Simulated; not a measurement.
# Changed inputs in constrained RPA: SrCrO3 (Pm-3m)

What does U in SrCrO3 (Pm-3m) depend on besides the window?

Main program and level: unnamed code; constrained RPA on LDA, plane waves, PAW.

## (1) Set-up

Symmetry: Pm-3m, No. 221, cubic system. Conventional cell: a = 3.893 Å, b = 3.893 Å, c = 3.893 Å, α = 90.00°, β = 90.00°, γ = 90.00°. Sr has 12 O at 2.75 Å nearest. Cr has 6 O at 1.95 Å nearest. Nearest to O lie 2 Cr at 1.95 Å and 4 Sr at 2.75 Å. Farther neighbours and most contacts between anions are not listed.

As a file:

```cif
data_structure
_symmetry_space_group_name_H-M 'P 1'
_symmetry_Int_Tables_number 1
_cell_length_a 3.8932
_cell_length_b 3.8932
_cell_length_c 3.8932
_cell_angle_alpha 90.000
_cell_angle_beta 90.000
_cell_angle_gamma 90.000
_cell_volume 59.01
loop_
_atom_site_label
_atom_site_type_symbol
_atom_site_fract_x
_atom_site_fract_y
_atom_site_fract_z
_atom_site_occupancy
Sr1 Sr 0.50000 0.50000 0.50000 1
Cr2 Cr 0.00000 0.00000 0.00000 1
O3 O 0.50000 0.00000 0.00000 1
O4 O 0.00000 0.50000 0.00000 1
O5 O 0.00000 0.00000 0.50000 1
```

The cell and positions are those that the Materials Project relaxed with its own functionals (PBE, PBE+U or r2SCAN), kept fixed. The program's search for lower electronic states was switched off, so nothing shows that the state found is the lowest. The default PAW set here is soft_2. Its files were made with PBE.

## (2) Base: Cr d, bands v1 to c4, 6×6×6 mesh, medium accuracy

Constrained RPA screens the interaction with every transition except those inside the target bands, which a later many-body model would treat itself.

Input file input.yaml:

```yaml
crystal:
  lattice:
    - [-3.893204, 0.0, 0.0]
    - [0.0, 0.0, -3.893204]
    - [0.0, -3.893204, 0.0]
  atoms:
    - { symbol: Sr, position: [0.5, 0.5, 0.5] }
    - { symbol: Cr, position: [0.0, 0.0, 0.0] }
    - { symbol: O, position: [0.5, 0.0, 0.0] }
    - { symbol: O, position: [0.0, 0.5, 0.0] }
    - { symbol: O, position: [0.0, 0.0, 0.5] }
kpoints:
  mp_grid: { grid: [6, 6, 6] }
hamiltonian:
  xc: lda
scf:
  occupations: { method: gaussian, width: 0.08 }
  n_extra_bands: 19
  max_iter: 150
  lower_state_search: "off"
output:
  crpa:
    kmesh: [6, 6, 6]
    target_bands: [v1, c4]
    projections: [{ species: Cr, l: d, shell: 3 }]
  local_orbitals:
    kmesh: [6, 6, 6]
    orbitals: [{ species: Cr, l: d, shell: 3 }]
    window: { bands: [v1, c4] }
    seedname: lo
```

Command:

```bash
$ dft run input.yaml --threads 4 --pin off --max-ram 14745MiB --backend cpu --events-out ev --progress --plain --runs-dir out
```

Numbers of over 12 decimals in the logs are rounded to 6 here.

What it wrote:

```text
scf.n_extra_bands = 19 over 21 filled bands (N_el = 42.0): the run solves 40 bands
Engine: dft, aarch64-unknown-linux-gnu
Pseudopotentials: kind: paw
Pseudopotential: Sr, paw, valence charge 10, recommended cutoff 420 eV (normal), Sr.paw
Pseudopotential: Cr, paw, valence charge 14, recommended cutoff 420 eV (normal), Cr.paw
Pseudopotential: O, paw, valence charge 6, recommended cutoff 420 eV (normal), O.paw
Functional definition: SPW92
  exchange = slater_x
  correlation = pw_c
Crystal: 5 atoms, lattice volume = 59.009 Å³
Basis set: ecut = 420 eV, 1189 PW (Γ)
Bands: 40, of which v1, the nominal top of the filled ones, is band 21 counted from 1 (20 counted from 0)
Symmetry: 48 space group operations
Space group: Pm-3m (ITA 221), of the structure as read, at distance tolerance 3.9e-5 Å
k-points: 20 of 216
Non-local potential: Sr, projectors of the file, l = 0: 3, l = 1: 2, l = 2: 2
Non-local potential: Cr, projectors of the file, l = 0: 3, l = 1: 2, l = 2: 3, l = 3: 1
Non-local potential: O, projectors of the file, l = 0: 2, l = 1: 2, l = 2: 1
PAW form: soft (Blöchl's): semilocal exchange-correlation on the pseudo side does not see the compensation charge
PAW frozen core: Sr, regenerated for the run's functional, and the local potential with it (the file was generated under x = pbe(κ = 0.804, μ = 0.219515), c = pbe(β = 0.066725))
PAW frozen core: Cr, regenerated for the run's functional, and the local potential with it (the file was generated under x = pbe(κ = 0.804, μ = 0.219515), c = pbe(β = 0.066725))
PAW frozen core: O, regenerated for the run's functional, and the local potential with it (the file was generated under x = pbe(κ = 0.804, μ = 0.219515), c = pbe(β = 0.066725))
PAW one-centre angular grid: Sr, 110 points (default); XC on 64 Gauss nodes
PAW one-centre angular grid: Cr, 590 points (default); XC on 64 Gauss nodes
PAW one-centre angular grid: O, 110 points (default); XC on 64 Gauss nodes
Initial density: superposition of atomic densities (neutral atoms: chi_scale 0, normalization atom), corrected by the library's trained network
Initial wavefunctions: pseudopotential atomic-orbital guess
Functional: x = slater, c = lda
SCF iter   1: F=—  HF=-8437.730016 eV  |F-HF|=—  |Δ(HF+E_count)|=         —  Δρ=1.98e-2  dr2=2.18e-1  ethr=1.77e-3  ⟨swp⟩=7.4  Hψ=3927  notcnv=0  defer=139
preconditioner: auto → Kerker (q_TF=auto, 2.578 Å⁻¹)  [metal: Δε(μ)=0.019 eV  Ē_g=18.361 eV  σ=0.080 eV  W_gap=0.13  n_scr=18 (ndim 8)  ℏωp=27.3 eV  f_vac=0.002  D(μ)=9.35/eV (n_scr^D=170)]
SCF iter   2: F=—  HF=-8437.696224 eV  |F-HF|=—  |Δ(HF+E_count)|=   3.38e-2  Δρ=1.09e-2  dr2=7.46e-2  ethr=5.18e-4  ⟨swp⟩=2.0  Hψ=1088  notcnv=0  defer=176
[...]
cRPA screening: q 2/216
cRPA screening: q 8/216 (q-point 3)
cRPA screening: q 14/216 (q-point 4)
cRPA screening: q 17/216 (q-point 8)
cRPA screening: q 29/216 (q-point 9)
cRPA screening: q 53/216 (q-point 10)
cRPA screening: q 65/216 (q-point 15)
cRPA screening: q 77/216 (q-point 16)
cRPA screening: q 89/216 (q-point 22)
[...]
cRPA screening: q 190/216 (q-point 87)
cRPA screening: q 198/216 (q-point 88)
cRPA screening: q 210/216 (q-point 94)
cRPA screening: q 216/216 (q-point 130)
SCF converged after 7 iterations
Free energy (F): -8437.681227 eV
Harris-Foulkes:  -8437.681228 eV  (|F-HF|=5.22e-8)
Internal energy: -8437.651483 eV  (E = F + TS)
E sigma→0 (E₀):  -8437.666355 eV
Entropy (-TS):   -0.029744 eV (-5.949 meV/atom)
Fermi energy:    11.015431 eV
--- Per-component energies (eV) ---
  E_band       = -298.176963
  E_kinetic    = 1102.639446
  E_local      = -3227.813060  (includes V_loc(G=0)·N_el)
  E_nonlocal   = 434.527652
  E_hartree    = 1197.899077
  E_xc         = -526.764077
  E_vxc        = -618.081198  (∫ρ·V_xc dr)
  E_paw        = -4174.091373  (= ΣΔE_a)
  E_vpaw       = -385.264758  (= ΣTr[D̂ρ^β])
  E_aug_tail   = 0.008082  (compensation charges beyond the density's cutoff)
  E_ewald      = -3245.007256
  E_core_change = 0.950025  (= ΣΔE_core)
  E_smearing   = -0.029744  (= −TS)
  E_closure    = 0.000000  (closes the sum)
  Σ components = -8437.681227   (vs F -8437.681227, Δ=0.00e0)
--- Band table (eV; the first three rows and the last of 20) ---
  k-point 0: bands = [... 17 lower, 8.9263, 8.9263, 8.9263, 9.6007, 9.6007, 9.6007, 11.2796, 11.2796, ... 15 higher]
  k-point 1: bands = [... 17 lower, 8.1552, 8.7158, 8.7158, 9.6197, 10.2616, 10.2616, 11.2829, 12.0743, ... 15 higher]
  k-point 2: bands = [... 17 lower, 7.5787, 8.5448, 8.5448, 9.6580, 11.0527, 11.0527, 11.2876, 13.0508, ... 15 higher]
  k-point 19: bands = [... 17 lower, 9.3670, 9.3670, 9.3670, 11.7671, 11.7671, 11.7671, 15.2578, 15.2578, ... 15 higher]
--- cRPA (band scheme, projected local orbitals): target bands 21..25 (1-based), 5 Wannier function(s), 6×6×6 mesh, 50 bands' worth read of 55 solved, ecut_chi 136.0 eV, v(q+G=0) probe_charge, pair densities all_electron ---
  bands read: the sum over 50 bands ends inside a degenerate multiplet in 13 slots, whose members it reads at an even weight; the widest, k=129: bands 49 to 51 (counted from 1) at 2/3 each
  χ-basis size per q: N_G = 203..228
  window electrons = 2.0000, filled by tetrahedron_uncorrected; constrained ε̄⁻¹(q = 0, 0) head = 0.155014; min gauge Gram eig = 0.5288
  Kanamori averages over each shell's own Wannier functions (sites counted from 0, functions from 1):
    Site 1, 3D, 5 of 5 d orbitals (Wannier functions 1, 2, 3, 4, 5; wannier90's mr 1, 2, 3, 4, 5):
      screened: U = 2.8572 eV, U' = 2.0441 eV, J = 0.3870 eV
      screened d-shell averages: U_bar = F0 = 2.2067 eV, J_bar = 0.5496 eV
      screened, to within: U = 5.6e-3 eV, U' = 5.5e-3 eV, J = 5.1e-4 eV
      screened d-shell averages, to within: U_bar = 4.6e-3 eV, J_bar = 7.4e-4 eV
      bare: V = 16.5944 eV, V' = 15.4337 eV, J = 0.5272 eV
      bare d-shell averages: V_bar = F0 = 15.6658 eV, J_bar = 0.7593 eV
  Hermiticity witness max|P − P†| over intra, direct and exchange elements: 7.11e-15 eV (screened), 1.78e-15 eV (bare)
  Reality witness max|Im| over intra, direct and exchange elements: 1.71e-19 eV (screened), 1.92e-18 eV (bare)
```

It took 4.7 min on 4 threads of Arm Neoverse V1, shared host; peak memory 0.77 GiB; 18 min of CPU time.

Numbers from this step:

| Property | Result |
| --- | --- |
| U | 2.857 eV |
| U prime (inter-orbital) | 2.044 eV |
| J | 0.3870 eV |
| bare V | 16.59 eV |
| bare J | 0.5272 eV |
| stated bound on U | 0.005524 eV |
| U over bare V | 0.1722 |
| electrons in the window | 2.000 |
| head of the constrained inverse dielectric matrix | 0.1550 |
| least eigenvalue of the projection's overlap | 0.5288 |
| target functions | 5 |
| bands in the sums | 50 |
| r.m.s. miss of the model bands | 0.007270 eV |
| width of the target bands | 5.657 eV |
| weight of the projected orbitals in the window | 0.6950 |

On the Cr d shell, screening brings the on-site interaction from 16.6 eV down to U = 2.86 eV.

## (3) Changed: 4×4×4 mesh

Edit input.yaml of step 2 so:

```diff
@@ -22,9 +22,4 @@
   crpa:
-    kmesh: [6, 6, 6]
+    kmesh: [4, 4, 4]
     target_bands: [v1, c4]
     projections: [{ species: Cr, l: d, shell: 3 }]
-  local_orbitals:
-    kmesh: [6, 6, 6]
-    orbitals: [{ species: Cr, l: d, shell: 3 }]
-    window: { bands: [v1, c4] }
-    seedname: lo
```

What it wrote:

```text
[...]
Crystal: 5 atoms, lattice volume = 59.009 Å³
Basis set: ecut = 420 eV, 1189 PW (Γ)
Bands: 40, of which v1, the nominal top of the filled ones, is band 21 counted from 1 (20 counted from 0)
Symmetry: 48 space group operations
[...]
k-points: 20 of 216
[...]
SCF iter   1: F=—  HF=-8437.730016 eV  |F-HF|=—  |Δ(HF+E_count)|=         —  Δρ=1.98e-2  dr2=2.18e-1  ethr=1.77e-3  ⟨swp⟩=7.4  Hψ=3927  notcnv=0  defer=139
[...]
SCF iter   7: F=-8437.681227 eV  HF=-8437.681228 eV  |F-HF|=5.22e-8  |Δ(HF+E_count)|=   1.94e-7  Δρ=9.49e-6  dr2=6.82e-8  ethr=2.38e-10  ⟨swp⟩=10.0  Hψ=4076  notcnv=0
SCF 1 converged in 7 iterations: F = -8437.681227 eV  dr2 = 6.82e-8
[...]
NSCF: frozen V_eff on 10 k-points
[...]
cRPA screening: q 1/64
cRPA screening: q 2/64
cRPA screening: q 8/64 (q-point 3)
cRPA screening: q 11/64 (q-point 6)
cRPA screening: q 23/64 (q-point 7)
[...]
E sigma→0 (E₀):  -8437.666355 eV
Entropy (-TS):   -0.029744 eV (-5.949 meV/atom)
Fermi energy:    11.015431 eV
[...]
--- Band table (eV; the first three rows and the last of 20) ---
  k-point 0: bands = [... 17 lower, 8.9263, 8.9263, 8.9263, 9.6007, 9.6007, 9.6007, 11.2796, 11.2796, ... 15 higher]
  k-point 1: bands = [... 17 lower, 8.1552, 8.7158, 8.7158, 9.6197, 10.2616, 10.2616, 11.2829, 12.0743, ... 15 higher]
  k-point 2: bands = [... 17 lower, 7.5787, 8.5448, 8.5448, 9.6580, 11.0527, 11.0527, 11.2876, 13.0508, ... 15 higher]
  k-point 19: bands = [... 17 lower, 9.3670, 9.3670, 9.3670, 11.7671, 11.7671, 11.7671, 15.2578, 15.2578, ... 15 higher]
[...]
χ-basis size per q: N_G = 203..228
[...]
screened: U = 2.8666 eV, U' = 2.0455 eV, J = 0.3912 eV
      screened d-shell averages: U_bar = F0 = 2.2097 eV, J_bar = 0.5554 eV
      screened, to within: U = 5.4e-3 eV, U' = 5.4e-3 eV, J = 5.2e-4 eV
      screened d-shell averages, to within: U_bar = 4.5e-3 eV, J_bar = 7.6e-4 eV
      bare: V = 16.7178 eV, V' = 15.5497 eV, J = 0.5313 eV
      bare d-shell averages: V_bar = F0 = 15.7833 eV, J_bar = 0.7649 eV
[...]
[key lines of the parts left out:]
SCF converged after 7 iterations
Free energy (F): -8437.681227 eV
```

It took 50 s on 4 threads; peak memory 0.57 GiB; 3.1 min of CPU time.

This step gave:

```yaml
u: 2.867 eV
u_prime_inter_orbital: 2.046 eV
j: 0.3912 eV
bare_v: 16.72 eV
bare_j: 0.5313 eV
stated_bound_on_u: 0.005395 eV
u_over_bare_v: 0.1715
electrons_in_the_window: 2.000
head_of_the_constrained_inverse_dielectric_matrix: 0.1409
least_eigenvalue_of_the_projection_s_overlap: 0.5288
target_functions: 5
bands_in_the_sums: 50
width_of_the_target_bands: 5.657 eV
weight_of_the_projected_orbitals_in_the_window: 0.6950
```

On the Cr d shell, screening brings the on-site interaction from 16.7 eV down to U = 2.87 eV.

## (4) Changed: 8×8×8 mesh

Edit input.yaml of step 3 so:

```diff
@@ -22,3 +22,3 @@
   crpa:
-    kmesh: [4, 4, 4]
+    kmesh: [8, 8, 8]
     target_bands: [v1, c4]
```

What it wrote:

```text
[...]
Crystal: 5 atoms, lattice volume = 59.009 Å³
Basis set: ecut = 420 eV, 1189 PW (Γ)
Bands: 40, of which v1, the nominal top of the filled ones, is band 21 counted from 1 (20 counted from 0)
Symmetry: 48 space group operations
[...]
k-points: 20 of 216
[...]
χ-basis size per q: N_G = 203..228
[...]
screened: U = 2.8475 eV, U' = 2.0355 eV, J = 0.3864 eV
      screened d-shell averages: U_bar = F0 = 2.1979 eV, J_bar = 0.5488 eV
      screened, to within: U = 5.6e-3 eV, U' = 5.6e-3 eV, J = 5.1e-4 eV
      screened d-shell averages, to within: U_bar = 4.7e-3 eV, J_bar = 7.4e-4 eV
      bare: V = 16.5744 eV, V' = 15.4147 eV, J = 0.5266 eV
      bare d-shell averages: V_bar = F0 = 15.6467 eV, J_bar = 0.7586 eV
[...]
[key lines of the parts left out:]
SCF converged after 7 iterations
Free energy (F): -8437.681227 eV
Fermi energy:    11.015431 eV
```

Elapsed: 22 min, on 4 threads; peak memory 1.2 GiB.

Numbers from this step:

```
U                                                 : 2.848 eV
U prime (inter-orbital)                           : 2.036 eV
J                                                 : 0.3864 eV
bare V                                            : 16.57 eV
bare J                                            : 0.5266 eV
stated bound on U                                 : 0.005595 eV
U over bare V                                     : 0.1718
electrons in the window                           : 2.000
head of the constrained inverse dielectric matrix : 0.1557
least eigenvalue of the projection's overlap      : 0.5288
target functions                                  : 5
bands in the sums                                 : 50
width of the target bands                         : 5.657 eV
weight of the projected orbitals in the window    : 0.6950
```

On the Cr d shell, screening brings the on-site interaction from 16.6 eV down to U = 2.85 eV.

## (5) Changed: 2×2×2 mesh

Edit input.yaml of step 4 so:

```diff
@@ -22,3 +22,3 @@
   crpa:
-    kmesh: [8, 8, 8]
+    kmesh: [2, 2, 2]
     target_bands: [v1, c4]
```

What it wrote:

```text
[...]
Crystal: 5 atoms, lattice volume = 59.009 Å³
Basis set: ecut = 420 eV, 1189 PW (Γ)
Bands: 40, of which v1, the nominal top of the filled ones, is band 21 counted from 1 (20 counted from 0)
Symmetry: 48 space group operations
[...]
k-points: 20 of 216
[...]
χ-basis size per q: N_G = 203..228
[...]
screened: U = 3.3389 eV, U' = 2.4371 eV, J = 0.4331 eV
      screened d-shell averages: U_bar = F0 = 2.6174 eV, J_bar = 0.6134 eV
      screened, to within: U = 5.3e-3 eV, U' = 5.2e-3 eV, J = 6.0e-4 eV
      screened d-shell averages, to within: U_bar = 4.2e-3 eV, J_bar = 8.7e-4 eV
      bare: V = 17.8159 eV, V' = 16.5783 eV, J = 0.5717 eV
      bare d-shell averages: V_bar = F0 = 16.8258 eV, J_bar = 0.8193 eV
[...]
[key lines of the parts left out:]
SCF converged after 7 iterations
Free energy (F): -8437.681227 eV
Fermi energy:    11.015431 eV
```

Elapsed: 8.2 s, on 4 threads; peak memory 0.5 GiB; 28 s of CPU time.

This step gave:

```
U                                                 : 3.339 eV
U prime (inter-orbital)                           : 2.437 eV
J                                                 : 0.4331 eV
bare V                                            : 17.82 eV
bare J                                            : 0.5717 eV
stated bound on U                                 : 0.005221 eV
U over bare V                                     : 0.1874
electrons in the window                           : 2.000
head of the constrained inverse dielectric matrix : 0.1173
least eigenvalue of the projection's overlap      : 0.5288
target functions                                  : 5
bands in the sums                                 : 50
width of the target bands                         : 5.657 eV
weight of the projected orbitals in the window    : 0.6950
```

On the Cr d shell, screening brings the on-site interaction from 17.8 eV down to U = 3.34 eV.

## (6) Changed: accuracy low

Edit input.yaml of step 5 so:

```diff
@@ -22,4 +22,5 @@
   crpa:
-    kmesh: [2, 2, 2]
+    kmesh: [6, 6, 6]
     target_bands: [v1, c4]
     projections: [{ species: Cr, l: d, shell: 3 }]
+    accuracy: low
```

What it wrote:

```text
[...]
Crystal: 5 atoms, lattice volume = 59.009 Å³
Basis set: ecut = 420 eV, 1189 PW (Γ)
Bands: 40, of which v1, the nominal top of the filled ones, is band 21 counted from 1 (20 counted from 0)
Symmetry: 48 space group operations
[...]
k-points: 20 of 216
[...]
χ-basis size per q: N_G = 203..228
[...]
screened: U = 2.8424 eV, U' = 2.0287 eV, J = 0.3866 eV
      screened d-shell averages: U_bar = F0 = 2.1915 eV, J_bar = 0.5493 eV
      screened, to within: U = 7.1e-2 eV, U' = 7.0e-2 eV, J = 5.7e-3 eV
      screened d-shell averages, to within: U_bar = 5.7e-2 eV, J_bar = 9.1e-3 eV
      bare: V = 16.5944 eV, V' = 15.4337 eV, J = 0.5272 eV
      bare d-shell averages: V_bar = F0 = 15.6658 eV, J_bar = 0.7593 eV
[...]
[key lines of the parts left out:]
SCF converged after 7 iterations
Free energy (F): -8437.681227 eV
Fermi energy:    11.015431 eV
```

Elapsed: 2.2 min, on 4 threads; peak memory 0.74 GiB; 8.6 min of CPU time.

Numbers from this step:

| Property | Result |
| --- | --- |
| U | 2.842 eV |
| U prime (inter-orbital) | 2.029 eV |
| J | 0.3866 eV |
| bare V | 16.59 eV |
| bare J | 0.5272 eV |
| stated bound on U | 0.07004 eV |
| U over bare V | 0.1713 |
| electrons in the window | 2.000 |
| head of the constrained inverse dielectric matrix | 0.1550 |
| least eigenvalue of the projection's overlap | 0.5288 |
| target functions | 5 |
| bands in the sums | 50 |
| width of the target bands | 5.657 eV |
| weight of the projected orbitals in the window | 0.6950 |

On the Cr d shell, screening brings the on-site interaction from 16.6 eV down to U = 2.84 eV.

## (7) Changed: sums over states

Edit input.yaml of step 6 so:

```diff
@@ -25,2 +25,4 @@
     projections: [{ species: Cr, l: d, shell: 3 }]
-    accuracy: low
+    accuracy: sum_over_states
+    n_empty_bands: 84
+    ecut_chi: 136
```

What it wrote:

```text
[...]
Crystal: 5 atoms, lattice volume = 59.009 Å³
Basis set: ecut = 420 eV, 1189 PW (Γ)
Bands: 40, of which v1, the nominal top of the filled ones, is band 21 counted from 1 (20 counted from 0)
Symmetry: 48 space group operations
[...]
k-points: 20 of 216
[...]
χ-basis size per q: N_G = 203..228
[...]
U and J over all bands: no bound (output.crpa.accuracy: sum_over_states); those below are of the sums over the bands read on the sphere of ecut_chi, with what the atoms add
[...]
screened: U = 2.9600 eV, U' = 2.0519 eV, J = 0.4355 eV
      screened d-shell averages: U_bar = F0 = 2.2335 eV, J_bar = 0.6171 eV
      bare: V = 16.5944 eV, V' = 15.4337 eV, J = 0.5272 eV
      bare d-shell averages: V_bar = F0 = 15.6658 eV, J_bar = 0.7593 eV
[...]
[key lines of the parts left out:]
SCF converged after 7 iterations
Free energy (F): -8437.681227 eV
Fermi energy:    11.015431 eV
```

Run time: 40 s. Hardware: 4 threads; peak memory 1 GiB; 2.5 min of CPU time.

This variant gives U = 2.96 eV against 2.86 eV. It is a finite sum over empty states with no bound on its error and stays out of the table below.

(Part 1 of 2 ends here.)

[Paths, hosts, dates, memory and timing lines, banners, echoed tables and standing remarks are left out of the program output.]

[Logs are printed without paths, hosts, clocks, repeated set-up lines and the standing remarks that a program may print on its own settings, such as how far it seeks lower states.]

[Runs of the session that timed out or met a known fault of the program may be left out.]

[Hosts, paths, dates, database ids (printed as entryN), source tags and the programs' standing remarks are cut or masked in the printed files.]
